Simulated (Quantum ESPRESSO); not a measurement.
# Monolayer T-SnS2, strain +2 %: surface electronic structure, part 2 of 3

How far below the vacuum do the levels of monolayer T-SnS2, strain +2 % lie, and where along the normal do they sit? Spin–orbit coupling is left out of the bands unless a step names it.

Quantum ESPRESSO 7.5; DFT, PBEsol, plane waves, ultrasoft GBRV pseudopotentials, scalar-relativistic.

So far, gap on the k-mesh (eV): step 2 (relaxing the atoms) 1.58.

## 3. Self-consistent run

The self-consistent run comes first.

scf.in reads:

```
&control
  calculation = 'scf'
  prefix = 'pes'
  outdir = './tmp'
  pseudo_dir = './pp'
  tprnfor = .true.
/
&system
  ibrav = 0
  nat = 3
  ntyp = 2
  ecutwfc = 40.0
  ecutrho = 200.0
  occupations = 'smearing'
  nbnd = 21
  smearing = 'fd'
  degauss = 0.00147
/
&electrons
  conv_thr = 1.8e-08
  mixing_beta = 0.3
  electron_maxstep = 120
  mixing_mode = 'local-TF'
/
ATOMIC_SPECIES
S 32.0600 s_pbesol_v1.4.uspp.F.UPF
Sn 118.7100 sn_pbesol_v1.4.uspp.F.UPF
CELL_PARAMETERS angstrom
 3.711780180 0.000000000 0.000000000
 -1.855890090 3.214494430 0.000000000
 0.000000000 0.000000000 17.934000410
ATOMIC_POSITIONS crystal
S 0.333333330 0.666666670 0.580622070
Sn 0.000000000 0.000000000 0.500000000
S 0.666666670 0.333333330 0.419377930
K_POINTS automatic
12 12 1 0 0 0
```

Started as:

```bash
> OMP_NUM_THREADS=1 mpirun -n 4 pw.x -nk 4 -in scf.in > scf.out
```

The program printed:

```text
[banner, memory and clock lines left out]
Program PWSCF v.7.5 starts

          URL

     Message from routine setup:
     using ibrav=0 with symmetry is DISCOURAGED, use correct ibrav instead

     G-vector sticks info

     bravais-lattice index     =            0
     lattice parameter (alat)  =       7.0142  a.u.
     unit-cell volume          =    1444.0050 (a.u.)^3
     number of atoms/cell      =            3
     number of atomic types    =            2
     number of electrons       =        26.00
     number of Kohn-Sham states=           21
     kinetic-energy cutoff     =      40.0000  Ry
     charge density cutoff     =     200.0000  Ry
     scf convergence threshold =      1.8E-08
     mixing beta               =       0.3000
     number of iterations used =            8  local-TF  mixing
     Exchange-correlation= SLA  PW   PSX  PSC
                           (   1   4  10   8   0   0   0)

     celldm(1)=   7.014248  celldm(2)=   0.000000  celldm(3)=   0.000000
     celldm(4)=   0.000000  celldm(5)=   0.000000  celldm(6)=   0.000000

     crystal axes: (cart. coord. in units of alat)
               a(1) = (   1.000000   0.000000   0.000000 )
               a(2) = (  -0.500000   0.866025   0.000000 )
               a(3) = (   0.000000   0.000000   4.831644 )

     reciprocal axes: (cart. coord. in units 2 pi/alat)
               b(1) = (  1.000000  0.577351 -0.000000 )
               b(2) = (  0.000000  1.154701  0.000000 )
               b(3) = (  0.000000 -0.000000  0.206969 )

     PseudoPot. # 1 for S  read from file:
     ./pp/s_pbesol_v1.4.uspp.F.UPF
     Pseudo is Ultrasoft + core correction, Zval =  6.0
     Generated by new atomic code, or converted to UPF format
     Using radial grid of  907 points,  6 beta functions with:
                l(1) =   0
                l(2) =   0
                l(3) =   1
                l(4) =   1
                l(5) =   2
                l(6) =   2
     Q(r) pseudized with  8 coefficients,  rinner =    1.300   1.300   1.300
                                                       1.300   1.300

     PseudoPot. # 2 for Sn read from file:
     ./pp/sn_pbesol_v1.4.uspp.F.UPF
     Pseudo is Ultrasoft + core correction, Zval = 14.0
     Generated by new atomic code, or converted to UPF format
     Using radial grid of  891 points,  6 beta functions with:
                l(1) =   0
                l(2) =   0
                l(3) =   1
                l(4) =   1
                l(5) =   2
                l(6) =   2
     Q(r) pseudized with  8 coefficients,  rinner =    1.350   1.350   1.350
                                                       1.350   1.350

     atomic species   valence    mass     pseudopotential
     S                 6.00    32.06000     S ( 1.00)
     Sn               14.00   118.71000     Sn( 1.00)

     12 Sym. Ops., with inversion, found

   Cartesian axes

     site n.     atom                  positions (alat units)
         1        S      tau(   1) = (  -0.0000000   0.5773500   2.8053591  )
         2        Sn     tau(   2) = (   0.0000000   0.0000000   2.4158220  )
         3        S      tau(   3) = (   0.5000000   0.2886750   2.0262849  )

     number of k points=    19  Fermi-Dirac smearing, width (Ry)=  0.0015
                       cart. coord. in units 2pi/alat
        k(    1) = (   0.0000000   0.0000000   0.0000000), wk =   0.0138889
        k(    2) = (   0.0000000   0.0962251   0.0000000), wk =   0.0833333
        k(    3) = (   0.0000000   0.1924502   0.0000000), wk =   0.0833333
        k(    4) = (   0.0000000   0.2886753   0.0000000), wk =   0.0833333
        k(    5) = (   0.0000000   0.3849004   0.0000000), wk =   0.0833333
        k(    6) = (   0.0000000   0.4811254   0.0000000), wk =   0.0833333
        k(    7) = (   0.0000000  -0.5773505   0.0000000), wk =   0.0416667
        k(    8) = (   0.0833333   0.1443376   0.0000000), wk =   0.0833333
        k(    9) = (   0.0833333   0.2405627   0.0000000), wk =   0.1666667
        k(   10) = (   0.0833333   0.3367878   0.0000000), wk =   0.1666667
        k(   11) = (   0.0833333   0.4330129   0.0000000), wk =   0.1666667
        k(   12) = (   0.0833333   0.5292380   0.0000000), wk =   0.1666667
        k(   13) = (   0.1666667   0.2886753   0.0000000), wk =   0.0833333
        k(   14) = (   0.1666667   0.3849004   0.0000000), wk =   0.1666667
        k(   15) = (   0.1666667   0.4811254   0.0000000), wk =   0.1666667
        k(   16) = (   0.1666667   0.5773505   0.0000000), wk =   0.0833333
        k(   17) = (   0.2500000   0.4330129   0.0000000), wk =   0.0833333
        k(   18) = (   0.2500000   0.5292380   0.0000000), wk =   0.1666667
        k(   19) = (   0.3333333   0.5773505   0.0000000), wk =   0.0277778

     Dense  grid:    68961 G-vectors     FFT dimensions: (  32,  32, 160)

     Smooth grid:    49283 G-vectors     FFT dimensions: (  30,  30, 144)

     Initial potential from superposition of free atoms

     starting charge      24.9999, renormalised to      26.0000

     negative rho (up, down):  1.658E-04 0.000E+00
     Starting wfcs are   17 randomized atomic wfcs +    4 random wfcs

     per-process dynamical memory:    56.2 Mb

     Self-consistent Calculation

     iteration #  1     ecut=    40.00 Ry     beta= 0.30
     Davidson diagonalization with overlap
     ethr =  1.00E-02,  avg # of iterations = 10.8

     negative rho (up, down):  1.477E-04 0.000E+00

     total energy              =    -207.15176209 Ry
     estimated scf accuracy    <       0.53338631 Ry

     iteration #  2     ecut=    40.00 Ry     beta= 0.30
     Davidson diagonalization with overlap
     ethr =  2.05E-03,  avg # of iterations =  1.0

     negative rho (up, down):  1.158E-03 0.000E+00

     total energy              =    -206.94249434 Ry
     estimated scf accuracy    <       0.34309829 Ry

     iteration #  3     ecut=    40.00 Ry     beta= 0.30
     Davidson diagonalization with overlap
     ethr =  1.32E-03,  avg # of iterations =  2.0

     negative rho (up, down):  2.307E-03 0.000E+00

     total energy              =    -207.02067318 Ry
     estimated scf accuracy    <       0.01145239 Ry

     iteration #  4     ecut=    40.00 Ry     beta= 0.30
     Davidson diagonalization with overlap
     ethr =  4.40E-05,  avg # of iterations =  9.7

     negative rho (up, down):  5.533E-03 0.000E+00

     total energy              =    -207.01914353 Ry
     estimated scf accuracy    <       0.00620637 Ry

     iteration #  5     ecut=    40.00 Ry     beta= 0.30
     Davidson diagonalization with overlap
     ethr =  2.39E-05,  avg # of iterations =  2.9

     negative rho (up, down):  5.889E-03 0.000E+00

     total energy              =    -207.01861298 Ry
     estimated scf accuracy    <       0.00302745 Ry

     iteration #  6     ecut=    40.00 Ry     beta= 0.30
     Davidson diagonalization with overlap
     ethr =  1.16E-05,  avg # of iterations =  2.7

     negative rho (up, down):  6.149E-03 0.000E+00

     total energy              =    -207.01934980 Ry
     estimated scf accuracy    <       0.00035676 Ry

     iteration #  7     ecut=    40.00 Ry     beta= 0.30
     Davidson diagonalization with overlap
     ethr =  1.37E-06,  avg # of iterations =  5.5

     negative rho (up, down):  5.937E-03 0.000E+00

     total energy              =    -207.01935496 Ry
     estimated scf accuracy    <       0.00019605 Ry

     iteration #  8     ecut=    40.00 Ry     beta= 0.30
     Davidson diagonalization with overlap
     ethr =  7.54E-07,  avg # of iterations =  1.8

     negative rho (up, down):  2.733E-03 0.000E+00

     total energy              =    -207.01929079 Ry
     estimated scf accuracy    <       0.00005161 Ry

     iteration #  9     ecut=    40.00 Ry     beta= 0.30
     Davidson diagonalization with overlap
     ethr =  1.98E-07,  avg # of iterations =  9.4

     negative rho (up, down):  1.363E-03 0.000E+00

     total energy              =    -207.01927391 Ry
     estimated scf accuracy    <       0.00002410 Ry

     iteration # 10     ecut=    40.00 Ry     beta= 0.30
     Davidson diagonalization with overlap
     ethr =  9.27E-08,  avg # of iterations =  7.2

     negative rho (up, down):  1.863E-04 0.000E+00

     total energy              =    -207.01925375 Ry
     estimated scf accuracy    <       0.00001716 Ry

     iteration # 11     ecut=    40.00 Ry     beta= 0.30
     Davidson diagonalization with overlap
     ethr =  6.60E-08,  avg # of iterations =  8.3

     negative rho (up, down):  1.202E-04 0.000E+00

     total energy              =    -207.01925738 Ry
     estimated scf accuracy    <       0.00000041 Ry

     iteration # 12     ecut=    40.00 Ry     beta= 0.30
     Davidson diagonalization with overlap
     ethr =  1.57E-09,  avg # of iterations =  5.4

     negative rho (up, down):  4.941E-05 0.000E+00

     total energy              =    -207.01925691 Ry
     estimated scf accuracy    <       0.00000061 Ry

     iteration # 13     ecut=    40.00 Ry     beta= 0.30
     Davidson diagonalization with overlap
     ethr =  1.57E-09,  avg # of iterations =  2.9

     negative rho (up, down):  4.708E-05 0.000E+00

     total energy              =    -207.01925691 Ry
     estimated scf accuracy    <       0.00000011 Ry

     iteration # 14     ecut=    40.00 Ry     beta= 0.30
     Davidson diagonalization with overlap
     ethr =  4.20E-10,  avg # of iterations =  2.0

     negative rho (up, down):  4.452E-05 0.000E+00

     End of self-consistent calculation

          k = 0.0000 0.0000 0.0000 (  6123 PWs)   bands (ev):

   -23.3584 -23.3584 -23.3247 -23.2978 -23.2978 -16.0337 -14.2197  -7.4216
    -3.3360  -3.2487  -3.2487  -2.8626  -2.8626  -0.4486   0.8933   2.5688
     2.5688   3.7463   3.9231   4.7693   6.0077

          k = 0.0000 0.0962 0.0000 (  6111 PWs)   bands (ev):

   -23.3625 -23.3549 -23.3219 -23.3000 -23.2973 -15.9594 -14.1671  -7.4534
    -3.8322  -3.4895  -3.3103  -3.1259  -2.7727  -0.1325   1.2943   2.4645
     2.7454   3.8966   3.9823   4.9125   5.7924

          k = 0.0000 0.1925 0.0000 (  6136 PWs)   bands (ev):

   -23.3749 -23.3467 -23.3152 -23.3039 -23.2947 -15.7402 -14.0220  -7.6054
    -4.8369  -3.9194  -3.7653  -3.2275  -2.7287   0.1242   1.7956   2.8558
     3.1772   4.1017   4.2983   5.2041   5.3364

          k = 0.0000 0.2887 0.0000 (  6156 PWs)   bands (ev):

   -23.3931 -23.3387 -23.3169 -23.2970 -23.2878 -15.3903 -13.8261  -8.0112
    -5.7046  -4.3518  -4.3263  -3.1396  -2.7729  -0.1917   2.1054   3.5167
     3.6251   4.3340   4.8492   5.0493   5.7486

          k = 0.0000 0.3849 0.0000 (  6182 PWs)   bands (ev):

   -23.4120 -23.3348 -23.3231 -23.2848 -23.2767 -14.9441 -13.6561  -8.6399
    -6.3366  -4.7054  -4.5911  -3.0777  -2.8507  -0.6661   2.1625   3.6062
     3.8867   4.4989   5.1758   5.7002   6.2685

          k = 0.0000 0.4811 0.0000 (  6156 PWs)   bands (ev):

   -23.4261 -23.3338 -23.3277 -23.2756 -23.2666 -14.4821 -13.6107  -9.1928
    -6.7709  -4.9338  -4.6061  -3.0686  -2.9152  -1.0199   2.0709   3.5958
     3.9711   4.1634   5.9705   6.5203   7.0528

          k = 0.0000-0.5774 0.0000 (  6176 PWs)   bands (ev):

   -23.4313 -23.3337 -23.3294 -23.2723 -23.2626 -14.2283 -13.6653  -9.4070
    -6.9339  -5.0125  -4.5749  -3.0796  -2.9396  -1.1472   2.0200   3.6926
     3.8980   3.9839   6.8633   6.9676   7.2506

          k = 0.0833 0.1443 0.0000 (  6109 PWs)   bands (ev):

   -23.3698 -23.3504 -23.3164 -23.3037 -23.2955 -15.8125 -14.0680  -7.5442
    -4.3626  -4.2625  -3.2735  -3.1135  -2.9495   0.1481   1.8174   2.4515
     3.1161   4.1021   4.1483   5.1651   5.3982

          k = 0.0833 0.2406 0.0000 (  6152 PWs)   bands (ev):

[...]
3.5048   4.3268   4.6068   5.1036   5.5905

          k = 0.0833 0.3368 0.0000 (  6174 PWs)   bands (ev):

[...]
3.6891   4.4984   5.0645   5.4248   5.9986

          k = 0.0833 0.4330 0.0000 (  6175 PWs)   bands (ev):

[...]
3.8333   4.3995   5.6263   6.1820   6.6552

          k = 0.0833 0.5292 0.0000 (  6189 PWs)   bands (ev):

[...]
3.8083   4.0703   6.4883   6.9961   7.3419

          k = 0.1667 0.2887 0.0000 (  6173 PWs)   bands (ev):

[...]
3.6470   4.4992   5.0291   5.4150   5.6593

          k = 0.1667 0.3849 0.0000 (  6180 PWs)   bands (ev):

[...]
3.9734   4.5735   5.4212   5.8473   6.0359

          k = 0.1667 0.4811 0.0000 (  6186 PWs)   bands (ev):

[...]
4.1150   4.4111   6.1446   6.6415   6.7537

          k = 0.1667 0.5774 0.0000 (  6197 PWs)   bands (ev):

   -23.4149 -23.3493 -23.3184 -23.2745 -23.2727 -14.0716 -13.6243  -9.4940
    -6.6976  -5.7585  -4.9265  -3.3260  -3.0278  -0.3514   3.1230   3.5825
     4.0832   4.2538   6.8476   6.9089   7.4079

          k = 0.2500 0.4330 0.0000 (  6185 PWs)   bands (ev):

   -23.4025 -23.3564 -23.3086 -23.2942 -23.2687 -14.3430 -13.5344  -9.2517
    -6.4815  -5.8440  -4.9443  -3.5762  -2.8981   0.0389   3.1294   3.8676
     4.1992   5.2030   5.2486   6.2103   6.6361

          k = 0.2500 0.5292 0.0000 (  6196 PWs)   bands (ev):

   -23.3995 -23.3642 -23.3062 -23.2861 -23.2742 -13.9803 -13.5933  -9.5557
    -6.4526  -6.0649  -5.3521  -3.3970  -3.0328  -0.0068   3.4030   3.7313
     4.4502   5.0525   6.2149   6.6480   6.9124

          k = 0.3333 0.5774 0.0000 (  6195 PWs)   bands (ev):

   -23.3824 -23.3824 -23.2932 -23.2932 -23.2790 -13.7257 -13.7257  -9.6621
    -6.2084  -6.2084  -5.7575  -3.2093  -3.2093   0.0536   3.6293   3.6293
     4.7637   5.6682   6.3162   6.3162   6.7829

     the Fermi energy is    -2.1544 ev

!    total energy              =    -207.01925698 Ry
     estimated scf accuracy    <          1.9E-09 Ry
     smearing contrib. (-TS)   =      -0.00000000 Ry
     internal energy E=F+TS    =    -207.01925698 Ry

     The total energy is F=E-TS. E is the sum of the following terms:
     one-electron contribution =    -750.89182945 Ry
     hartree contribution      =     381.88894749 Ry
     xc contribution           =     -59.29441961 Ry
     ewald contribution        =     221.27804459 Ry

     convergence has been achieved in  14 iterations

     negative rho (up, down):  4.452E-05 0.000E+00

     Forces acting on atoms (cartesian axes, Ry/au):

     atom    1 type  1   force =    -0.00000000   -0.00000000    0.00169061
     atom    2 type  2   force =     0.00000000   -0.00000000    0.00000000
     atom    3 type  1   force =     0.00000000    0.00000000   -0.00169061

     Total force =     0.002391     Total SCF correction =     0.000037

     XML data file, charge density, pseudopotentials, collected wavefunctions

                                        0.00s GPU  (     392 calls)
```

It took 27 s on 4 MPI ranks of Arm Neoverse V1, shared host.

Numbers from this step:

| Quantity | Value |
| --- | --- |
| free energy | -2816.6405 eV |
| Fermi energy | -2.154 eV |
| gap on the k-mesh | 1.581 eV |

## 4. Planar potential and vacuum level

pp.x writes the bare plus Hartree potential and average.x takes its planar mean, whose flat part in the vacuum is the vacuum level.

pp.in reads:

```
&inputpp
  prefix = 'pes'
  outdir = './tmp'
  filplot = 'v.dat'
  plot_num = 11
/
```

average.in reads:

```
1
v.dat
1.0
400
3
3.779
```

Started as:

```bash
> OMP_NUM_THREADS=1 pp.x -in pp.in > pp.out
> OMP_NUM_THREADS=1 average.x < average.in > average.out
```

The program printed:

```text
[banner, memory and clock lines left out]
Program POST-PROC v.7.5 starts

          URL

     ./tmp/pes.save/

     IMPORTANT: XC functional enforced from input :
     Exchange-correlation= PBESOL
                           (   1   4  10   8   0   0   0)
     Any further DFT definition will be discarded
     Please, verify this is what you really want

     G-vector sticks info

     negative rho (up, down):  4.452E-05 0.000E+00

     Calling punch_plot, plot_num =  11
     Writing data to file  v.dat
     Message from routine chdens:
     namelist plot not found or invalid, exiting
```

Elapsed: 2 s, on 1 MPI rank.

This step gave:

| Item | Value |
| --- | --- |
| ionisation potential, upper face | 6.897 eV |
| upper vacuum level less the lowest empty level (Kohn–Sham affinity) | 5.315 eV |
| ionisation potential, lower face | 6.897 eV |

From the valence-band maximum. Planar mean, electrostatic potential against z:

z (Å), planar mean, electrostatic potential (eV) and a bar from the least value:
```
      0.0        6.9 ##############################
      0.5        6.9 ##############################
      1.0        6.9 ##############################
      1.5        6.9 ##############################
      2.0        6.9 ##############################
      2.5        6.9 ##############################
      3.0        6.9 ##############################
      3.5        6.9 ##############################
      4.0        6.9 ##############################
      4.5        6.9 ##############################
      5.0        6.9 ##############################
      5.5        6.8 ##############################
      6.0        6.6 #############################
      6.5        5.3 ###########################
      7.0       -0.4 ##################
      7.5       -8.2 #####
      8.0       -5.2 ##########
      8.5       -7.7 ######
      9.0      -11.5 
      9.5       -6.9 ########
     10.0       -5.8 #########
     10.5       -7.7 ######
     11.0        0.8 ####################
     11.5        5.6 ############################
     12.0        6.6 ##############################
     12.5        6.8 ##############################
     13.0        6.9 ##############################
     13.5        6.9 ##############################
     14.0        6.9 ##############################
     14.5        6.9 ##############################
     15.0        6.9 ##############################
     15.5        6.9 ##############################
     16.0        6.9 ##############################
     16.5        6.9 ##############################
     17.0        6.9 ##############################
     17.5        6.9 ##############################
```

(Part 2 of 3 ends here.)

[Logs are printed without paths, hosts, clocks, repeated set-up lines and the standing remarks that a program may print on its own settings, such as how far it seeks lower states.]

[Hosts, paths, dates, database ids (printed as entryN), source tags and the programs' standing remarks are cut or masked in the printed files.]

[Maps of the electrostatic potential energy from the unnamed code leave out the sawtooth potential of an applied field or a dipole correction, so their vacuum need not be flat; work functions include it.]
